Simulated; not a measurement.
# The (100) face of fcc Al (6-atom slab): surface electronic structure, part 2 of 3

Wanted: the bands by layer, the work function or ionisation potential, and valence spectra of the (100) face of fcc Al (6-atom slab).

What experiments report for this system:
- Work function, clean Al(100): 4.41 eV (quoted literature experimental value). Quoted in “Microstructure, Corrosion and Mechanical Properties of TiC Particles/Al-5Mg Composite Fillers for Tungsten Arc Welding of 5083 Aluminum Alloy”, 2019, pmc:6766326.
- Band energy, surface-state band bottom at Gamma-bar, energy below Fermi level: 2.76 eV (angle-resolved UPS (He I); sputtered and annealed clean single-crystal surface; Band bottom from a parabolic fit to the photoemission dispersion; Table II credits the experimental values to ref. 10). Quoted in “Theoretical analysis of the electronic structure of the stable and metastable c(2x2) phases of Na on Al(001): Comparison with angle-resolved ultra-violet photoemission spectra”, 1998, arxiv:cond-mat/9808012.

DFT, PBEsol, plane-wave PAW, default files, scalar-relativistic.

So far, work function, upper face (eV): step 3 (relaxation) 4.32.

## (4) Bands by layer

The main run: bands along the zone's path, each state's share in the top and middle regions, the DOS and the planar potential.

input.yaml reads:

```yaml
crystal:
  lattice:
    - [2.8635066922, 0.0, 0.0]
    - [-2.8635066922, 2.8635066922, 0.0]
    - [0.0, 0.0, 24.124025]
  atoms:
    - { symbol: Al, position: [1.0, 1.0, 0.7085210154] }
    - { symbol: Al, position: [1.0, 0.5, 0.624526187] }
    - { symbol: Al, position: [1.0, 1.0, 0.541966567] }
    - { symbol: Al, position: [1.0, 0.5, 0.458033433] }
    - { symbol: Al, position: [1.0, 1.0, 0.375473813] }
    - { symbol: Al, position: [1.0, 0.5, 0.2914789846] }
kpoints:
  mp_grid: { grid: [18, 18, 1] }
scf:
  occupations: { method: fermi_dirac, width: 0.05 }
  n_extra_bands: 8
hamiltonian:
  xc: pbesol
  pseudopotentials: { kind: paw }
output:
  forces: true
  write_potential: true
  volumetric_format: []
  efg: { contact_densities: true }
  dos:
    projected: true
    de: 0.05
    e_range: [-30, 12]
    method: { smearing: { sigma: 0.15, scheme: gaussian } }
  eigenstates:
    kpoints:
      - [0.5, 0.0, 0.0]
      - [0.45833333, 0.0, 0.0]
      - [0.41666667, 0.0, 0.0]
      - [0.375, 0.0, 0.0]
      - [0.33333333, 0.0, 0.0]
      - [0.29166667, 0.0, 0.0]
      # [... 29 more points ...]
      - [0.05555556, 0.05555556, 0.0]
      - [0.02777778, 0.02777778, 0.0]
    e_range: [-8.0, 4.0]
    unfold:
      supercell_matrix: [[1, 0, 0], [0, 1, 0], [0, 0, 1]]
      layers:
        axis: 3
        edges: [0.124357, 0.416067, 0.43705, 0.56295, 0.583933, 0.875643]
```

On the command line:

```bash
$ dft run input.yaml --threads 2 --pin off --max-ram 4096MiB --backend cpu --events-out ev --progress --plain --runs-dir out
```

Numbers of over 12 decimals in the logs are rounded to 6 here.

Log:

```text
[...]
Crystal: 6 atoms, lattice volume = 197.809 Å³
Basis set: ecut = 420 eV, 3877 PW (Γ), exchange–correlation on 40×60×324 points (8 copies of the dense FFT grid, shifted against one another)
Bands: 17, of which v1, the nominal top of the filled ones, is band 9 counted from 1 (8 counted from 0)
Symmetry: 16 space group operations
[...]
k-points: 55 of 324
[...]
SCF iter   1: F=—  HF=-3146.171223 eV  |F-HF|=—  |Δ(HF+E_count)|=         —  Δρ=1.10e-3  dr2=1.75e-2  ethr=1.77e-3  ⟨swp⟩=9.0  Hψ=7076  notcnv=0  defer=8
[...]
SCF iter   6: F=-3146.170549 eV  HF=-3146.170549 eV  |F-HF|=2.61e-10  |Δ(HF+E_count)|=   3.60e-8  Δρ=5.30e-7  dr2=1.42e-9  ethr=4.29e-10  ⟨swp⟩=15.6  Hψ=7609  notcnv=0
the search or the solves at the SCF's close seem to have found levels that the self-consistency loop had missed (the run counts 1). By its estimate they hold under 1e-12 electrons; where the run keeps them, the occupations were computed again with them
SCF 1 converged in 6 iterations: F = -3146.170549 eV  dr2 = 1.42e-9
[...]
SCF converged after 6 iterations
Free energy (F): -3146.170549 eV
[...]
Internal energy: -3146.151080 eV  (E = F + TS)
E sigma→0 (E₀):  -3146.160815 eV
Entropy (-TS):   -0.019470 eV (-3.245 meV/atom)
Fermi energy:    1.838987 eV
[...]
--- Forces (eV/Å), atoms counted from 1 ---
  atom   1  Al    -0.00000000     0.00000000    -0.01726810
  atom   2  Al     0.00000000    -0.00000000     0.02207478
  atom   3  Al     0.00000000     0.00000000    -0.10924374
  atom   4  Al    -0.00000000     0.00000000     0.10924374
  atom   5  Al     0.00000000    -0.00000000    -0.02207478
  atom   6  Al     0.00000000     0.00000000     0.01726810
  max |Σ_I F_I| component: 6.94e-29 eV/Å
[...]
atom   1  Al V_zz =    +1.059000   η = 0.0000   by run symmetry: allowed
            electrostatic potential = -1222.395931 V   contact ρ = 10048.373909 e/Å³
  atom   2  Al V_zz =    -0.216225   η = 0.0000   by run symmetry: allowed
            electrostatic potential = -1222.478553 V   contact ρ = 10045.159398 e/Å³
  atom   3  Al V_zz =    +0.029774   η = 0.0000   by run symmetry: allowed
            electrostatic potential = -1222.504731 V   contact ρ = 10045.430839 e/Å³
  atom   4  Al V_zz =    +0.029774   η = 0.0000   by run symmetry: allowed
            electrostatic potential = -1222.504731 V   contact ρ = 10045.430839 e/Å³
  atom   5  Al V_zz =    -0.216225   η = 0.0000   by run symmetry: allowed
            electrostatic potential = -1222.478553 V   contact ρ = 10045.159398 e/Å³
  atom   6  Al V_zz =    +1.059000   η = 0.0000   by run symmetry: allowed
            electrostatic potential = -1222.395931 V   contact ρ = 10048.373909 e/Å³
--- Band table (eV; the first three rows and the last of 55) ---
  k-point 0: bands = [... 5 lower, -1.8306, -0.2964, 2.5329, 4.5457, 5.8705, 6.1687, 7.2386, 7.5393, ... 4 higher]
  k-point 1: bands = [... 5 lower, -1.7768, -0.2449, 2.5837, 4.5959, 5.9102, 5.9822, 6.2158, 6.5816, ... 4 higher]
  k-point 2: bands = [... 5 lower, -1.6158, -0.0907, 2.7299, 4.4523, 4.6965, 5.1033, 6.0453, 6.1420, ... 4 higher]
  k-point 54: bands = [... 5 lower, 0.4020, 0.7677, 0.7677, 1.0359, 1.0359, 2.0891, 2.0891, 2.2221, ... 4 higher]
```

It took 10 s on 2 threads of Arm Neoverse V1, shared host; peak memory 0.53 GiB.

This step gave:

```yaml
free_energy: -3146.1705 eV
energy_at_zero_smearing: -3146.1608 eV
smearing_term_ts: 0.01947 eV
fermi_energy: 1.839 eV
share_of_occupied_states_in_no_projected_shell: 0.0148 of the occupied states in the window
dos_at_the_fermi_level: 2.433 states/eV/cell
work_function_upper_face: 4.325 eV
work_function_lower_face: 4.325 eV
```

A(k,E), total over k along the path and E. Zero: Fermi level.

Ten even steps from '_' (0.0 eV⁻¹) to '@' (6.4 eV⁻¹), each cell a mean:
```
----::----==________::__________..::--==__::==______....____
::--==::--::..____--________::==++==::__--__--..____--______
..----++--....--::....::----__..::::::::..__..::--::....::--
@@++--==..________::..::..::....::**......::..______::::::..
..::==--==______________..__..::--::____......__________....
====------__________--....__..........::--::__________--....
%%==--::____________++--____..__::::--__..--..________==::__
**::::--..::______..__..--==__::__::..--..::..______..__..--
--++--______::......::..__..::..----__..::::__::..::..::..__
==::::__..____::..____::..__::--==::--::....____::..__..::..
++::....__..________--........--....::..--....________--....
..::______....____::__..::==________....::__....____::__..--
....____..__::::::____::::::--::..::----::____::::::____::::
__::::______________..--__..----::__::::__..__________..::__
______....______________==::::::____..::..______________..--
__..__..__::________..__::--..____....==____..________..__::
____--........____::__::::..++..::..--::..__....____::__::..
____..______::::::____..++**....__..........__..::::__....++
____..::::______________..--..____....____________________::
__________..________..::----::--::::__..::....________..::--
____..::__..______::________::..::..____..__..______::______
________..__::::--....::..____..________::::__::::--__..::..
```
Columns: k along the path (Å⁻¹) from 0 to 6.20 (not evenly spaced); rows upwards: E (eV) from -7.7 to 1.82.

A(k,E), top over k along the path and E. Zero: Fermi level.

Ten even steps from '_' (0.00 eV⁻¹) to '@' (2.21 eV⁻¹), each cell a mean:
```
----::--::==________::______..__..::--==__::==______....____
::--==::--::..____==________::==**==::__--__::..____--______
..----++--__::----....::----__..::::::::..____::----....::--
@@++--==__________....::..::::..::**......::..______....::..
..::==----______________..__..----::____....____________....
====::----__________--....__::........::--::__________--....
@@==--::____________==--__....__::::--__..--..________==::__
==..::::..::______..__..--==__::__::..::..::..______::__..==
--++--______::..::..::..__..::..----__..::::__::..::..--..__
==....__::____::..____::..__::--==::--::....____::..__..::..
--::....__::________::....__..--....::..--....________::....
..::______....____::__::::==________....::__....____::__::--
________..__::----..__::::..--::__::==--::____::----____--::
__::..______________..::__..----::__::::__..__________..::__
______....______________==::::..____..::..______________..--
__..__..__::________..__::--..____..::==____..________..__::
____--........____::__::....==..::..--....__....____::__::..
____..______::--::____..++**....__::..::....__..--::__....**
____..::..______________..::::____::..____________________..
__________..________..::::::::----..__..::....________..::::
______::__..______::________......______..__..______::______
________..__::::--....::..______________..::__::::--__..::__
```
Columns: k along the path (Å⁻¹) from 0 to 6.20 (not evenly spaced); rows upwards: E (eV) from -7.7 to 1.82.

A(k,E), middle over k along the path and E. Zero: Fermi level.

Values in eV⁻¹, 12 rows by 16 columns, each cell a mean:
```
0.44 0.53 0.50 0.16 0.03 0.24 0.04 0.12 0.30 0.48 0.31 0.28 0.22 0.03 0.24 0.04
0.73 0.46 0.47 0.20 0.28 0.39 0.29 0.21 0.33 0.36 0.16 0.15 0.31 0.28 0.39 0.29
0.53 0.56 0.29 0.01 0.01 0.09 0.14 0.19 0.31 0.46 0.32 0.35 0.01 0.01 0.09 0.14
0.93 0.68 0.30 0.01 0.00 0.42 0.22 0.13 0.21 0.40 0.15 0.32 0.01 0.00 0.42 0.22
0.75 0.41 0.12 0.15 0.12 0.17 0.26 0.38 0.21 0.39 0.31 0.27 0.15 0.12 0.17 0.26
0.74 0.31 0.12 0.03 0.05 0.26 0.26 0.18 0.61 0.38 0.37 0.27 0.03 0.05 0.26 0.26
0.35 0.06 0.07 0.22 0.20 0.08 0.38 0.34 0.22 0.18 0.47 0.10 0.21 0.20 0.08 0.38
0.07 0.19 0.11 0.02 0.03 0.11 0.31 0.28 0.42 0.37 0.26 0.10 0.01 0.03 0.11 0.31
0.17 0.23 0.11 0.09 0.01 0.17 0.47 0.56 0.07 0.26 0.41 0.16 0.08 0.01 0.17 0.47
0.01 0.29 0.12 0.19 0.24 0.08 0.27 0.43 0.32 0.25 0.44 0.08 0.17 0.24 0.08 0.27
0.00 0.16 0.20 0.01 0.01 0.10 0.50 0.58 0.12 0.32 0.21 0.21 0.02 0.01 0.10 0.50
0.00 0.16 0.14 0.20 0.22 0.20 0.22 0.23 0.48 0.11 0.17 0.15 0.23 0.22 0.20 0.22
```
Columns: k along the path (Å⁻¹) from 0 to 6.20 (not evenly spaced); rows upwards: E (eV) from -7.7 to 1.82.

Peaks of A(k,E) at the labelled points: for each region the eleven nearest the zero at most, each over 6 % of that point's highest, and the highest may be left out; weight and spread sum the levels within three half widths or 0.3 eV, so near peaks share levels. Peaks of the spectral function, the first 40 of 93 rows:

```csv
point,weight on,E (eV),A (1/eV),weight near the peak,rms spread of levels (eV)
"(½,0)",total,-2.74,12.86,2,0
"(½,0)",total,-2.12,12.47,2,0
"(½,0)",total,-1.44,13.11,2,0
"(½,0)",total,-1.08,13.08,4,0.134
"(½,0)",total,-0.8,13.26,4,0.134
"(½,0)",total,0.26,14.13,4,0.067
"(½,0)",total,0.38,14.4,4,0.067
"(½,0)",total,1.78,12.77,2,0
"(½,0)",top,-2.74,2.743,0.424,0
"(½,0)",top,-2.12,5.093,0.822,0
"(½,0)",top,-1.44,2.907,0.435,0
"(½,0)",top,-1.08,4.392,1.441,0.134
"(½,0)",top,-0.8,5.057,1.441,0.134
"(½,0)",top,0.26,4.694,1.375,0.066
"(½,0)",top,0.38,5.126,1.375,0.066
"(½,0)",top,1.78,4.406,0.69,0
"(½,0)",middle,-2.74,5.743,0.899,0
"(½,0)",middle,-2.12,1.121,0.17,0
"(½,0)",middle,-1.44,5.407,0.836,0
"(½,0)",middle,-1.08,4.053,0.865,0.119
"(½,0)",middle,-0.8,1.677,0.865,0.119
"(½,0)",middle,0.26,3.044,0.957,0.066
"(½,0)",middle,0.38,3.796,0.957,0.066
"(½,0)",middle,1.78,1.922,0.3,0
Γ,total,-7.68,6.221,1,0
Γ,total,-5.84,6.367,1,0
Γ,total,-3.66,6.154,1,0
Γ,total,-2.14,6.323,1,0
Γ,total,0.7,6.28,1,0
Γ,top,-7.68,2.053,0.33,0
Γ,top,-5.84,2.306,0.362,0
Γ,top,-3.66,2.364,0.384,0
Γ,top,-2.14,2.407,0.381,0
Γ,top,0.7,2.309,0.368,0
Γ,middle,-7.68,1.179,0.189,0
Γ,middle,-5.84,1.416,0.222,0
Γ,middle,-3.66,1.141,0.185,0
Γ,middle,-2.14,0.877,0.139,0
Γ,middle,0.7,1.582,0.252,0
"(0,½)",total,-6.46,12.68,2,0
```

The DOS has structure finer than the step of the table below, so its rows give means over 0.25 eV, whole bins alone (the curve runs from -12.7 to 1.57 eV). Peaks (eV: height): total -6.325: 1.88, -5.525: 2.22, -3.125: 2.64, -2.425: 2.89, -1.325: 2.87, 0.375: 2.89, 1.075: 3.30; Al 3p -5.525: 1.45, -3.125: 1.74, -2.325: 1.93, -1.225: 1.98, -0.225: 1.91, 0.475: 2.00, 1.075: 2.18; Al 3s -5.525: 0.759, -4.825: 0.671, -3.125: 0.866, -2.425: 0.933, -1.325: 0.819, 0.175: 0.812, 1.075: 0.879.

Table of DOS by E, zero at the Fermi level; means over each step; values in states/eV/cell:

```csv
E (eV),total,Al 3p,Al 3s
-11.50,0,0,1.5e-6
-11.25,0.00152,2.3e-4,0.00129
-11.00,0.0861,0.0161,0.0699
-10.75,0.294,0.0758,0.218
-10.50,0.361,0.136,0.225
-10.25,0.496,0.218,0.278
-10.00,0.708,0.346,0.362
-9.75,0.668,0.353,0.314
-9.50,0.743,0.426,0.317
-9.25,0.742,0.437,0.304
-9.00,0.942,0.565,0.375
-8.75,1.16,0.709,0.446
-8.50,0.937,0.588,0.347
-8.25,1.12,0.714,0.405
-8.00,1.15,0.745,0.399
-7.75,1.01,0.652,0.356
-7.50,1.49,0.961,0.524
-7.25,1.47,0.953,0.510
-7.00,1.37,0.898,0.470
-6.75,1.42,0.929,0.481
-6.50,1.41,0.925,0.479
-6.25,1.70,1.13,0.567
-6.00,1.20,0.794,0.396
-5.75,1.69,1.09,0.589
-5.50,2.10,1.37,0.715
-5.25,1.64,1.09,0.544
-5.00,1.74,1.15,0.579
-4.75,1.89,1.22,0.649
-4.50,1.87,1.23,0.628
-4.25,1.83,1.21,0.598
-4.00,1.79,1.21,0.560
-3.75,2.02,1.33,0.664
-3.50,2.08,1.32,0.720
-3.25,2.33,1.49,0.803
-3.00,2.43,1.64,0.749
-2.75,1.90,1.29,0.579
-2.50,2.51,1.67,0.799
-2.25,2.51,1.71,0.756
-2.00,2.30,1.68,0.574
-1.75,2.35,1.70,0.605
-1.50,2.42,1.69,0.674
-1.25,2.81,1.95,0.796
-1.00,2.71,1.86,0.765
-0.75,2.48,1.72,0.676
-0.50,2.32,1.67,0.569
-0.25,2.56,1.84,0.613
0.00,2.49,1.70,0.681
0.25,2.69,1.77,0.788
0.50,2.72,1.91,0.670
0.75,2.58,1.71,0.713
1.00,3.11,2.04,0.841
1.25,2.75,1.79,0.756
```

This run's widths, added to any smearing of the DOS itself: Gaussian 0.45 eV, Lorentzian 0.2 eV plus 0.08 an eV of depth. The intensity by binding energy, zero at the Fermi level; values in % of the maximum within 13 eV:

```csv
binding energy (eV),21.2 eV,100 eV,400 eV,1486.7 eV,8047.8 eV
-1.0,4.33,4.12,4.28,4.37,4.38
-0.5,9.33,9.27,9.39,9.40,9.37
0.0,47.4,49.2,48.8,47.8,47.2
0.5,84.3,87.4,86.2,84.0,82.9
1.0,98.0,99.1,98.5,98.3,98.3
1.5,96.2,95.5,95.8,95.2,94.4
2.0,93.3,90.6,92.1,91.5,90.3
2.5,97.6,87.7,93.3,96.5,96.8
3.0,94.5,82.1,89.5,94.9,96.4
3.5,90.8,77.0,85.3,91.9,94.0
4.0,80.8,66.9,75.9,82.4,84.4
4.5,78.6,63.6,73.3,80.4,82.5
5.0,76.7,61.0,71.0,78.1,80.1
5.5,74.4,58.2,68.6,75.9,78.0
6.0,65.9,51.3,61.0,67.9,70.1
6.5,60.9,47.0,56.6,63.6,65.9
7.0,57.7,43.9,53.5,60.5,63.0
7.5,53.3,39.6,49.2,56.4,59.1
8.0,46.7,34.0,43.0,50.3,53.1
8.5,42.5,29.9,38.9,46.4,49.5
9.0,37.7,25.4,34.2,42.0,45.4
9.5,31.9,20.4,28.5,36.5,40.1
10.0,26.5,15.9,23.3,31.2,35.0
10.5,19.3,10.9,16.7,23.3,26.7
11.0,11.7,6.56,10.1,14.3,16.5
11.5,-,3.82,5.68,7.77,8.83
12.0,-,2.51,3.57,4.71,5.28
12.5,-,1.84,2.54,3.27,3.62
```

Maxima picked by a test of local sharpness, so broad peaks and shoulders can be missing; peaks within 0.45 eV of a curve's cut are left out. Valence peaks, by row:

```csv
photon energy (eV),binding energy (eV),height (% of the maximum within 13 eV),main shell,its share (%)
21.2,3.15,95.11,Al 3s,82.47
21.2,2.4,98.55,Al 3s,80.96
21.2,1.2,100,Al 3s,77.53
100,1.15,100,Al 3p,62.91
400,3.1,89.77,Al 3s,64.35
400,2.35,94.79,Al 3s,61.82
400,1.15,100,Al 3s,57.19
1487,3.15,95.72,Al 3s,87.28
1487,2.4,97.17,Al 3s,86.12
1487,1.15,100,Al 3s,84.44
8048,3.2,97.53,Al 3s,98.02
8048,2.4,97.21,Al 3s,97.79
8048,1.15,100,Al 3s,97.57
```

From the Fermi level. Table of planar mean, electrostatic potential by z:

```csv
z (Å),"planar mean, electrostatic potential (eV)"
0.0,4.33
0.5,4.33
1.0,4.33
1.5,4.33
2.0,4.33
2.5,4.33
3.0,4.32
3.5,4.32
4.0,4.30
4.5,4.25
5.0,4.03
5.5,3.28
6.0,0.813
6.5,-4.44
7.0,-5.90
7.5,-5.24
8.0,-2.13
8.5,-4.84
9.0,-6.05
9.5,-5.49
10.0,-2.36
10.5,-4.88
11.0,-6.04
11.5,-5.37
12.0,-2.13
12.5,-4.70
13.0,-6.03
13.5,-5.50
14.0,-2.34
14.5,-4.82
15.0,-6.06
15.5,-5.49
16.0,-2.25
16.5,-4.55
17.0,-5.91
17.5,-5.20
18.0,-0.340
18.5,2.90
19.0,3.92
19.5,4.22
20.0,4.30
20.5,4.32
21.0,4.32
21.5,4.32
22.0,4.33
22.5,4.33
23.0,4.33
23.5,4.33
```

[end of part 2 of 3]

[Logs are printed without paths, hosts, clocks, repeated set-up lines and the standing remarks that a program may print on its own settings, such as how far it seeks lower states.]

[Hosts, paths, dates, database ids (printed as entryN), source tags and the programs' standing remarks are cut or masked in the printed files.]

[Maps of the electrostatic potential energy from the program leave out the sawtooth potential of an applied field or a dipole correction, so their vacuum need not be flat; work functions include it.]
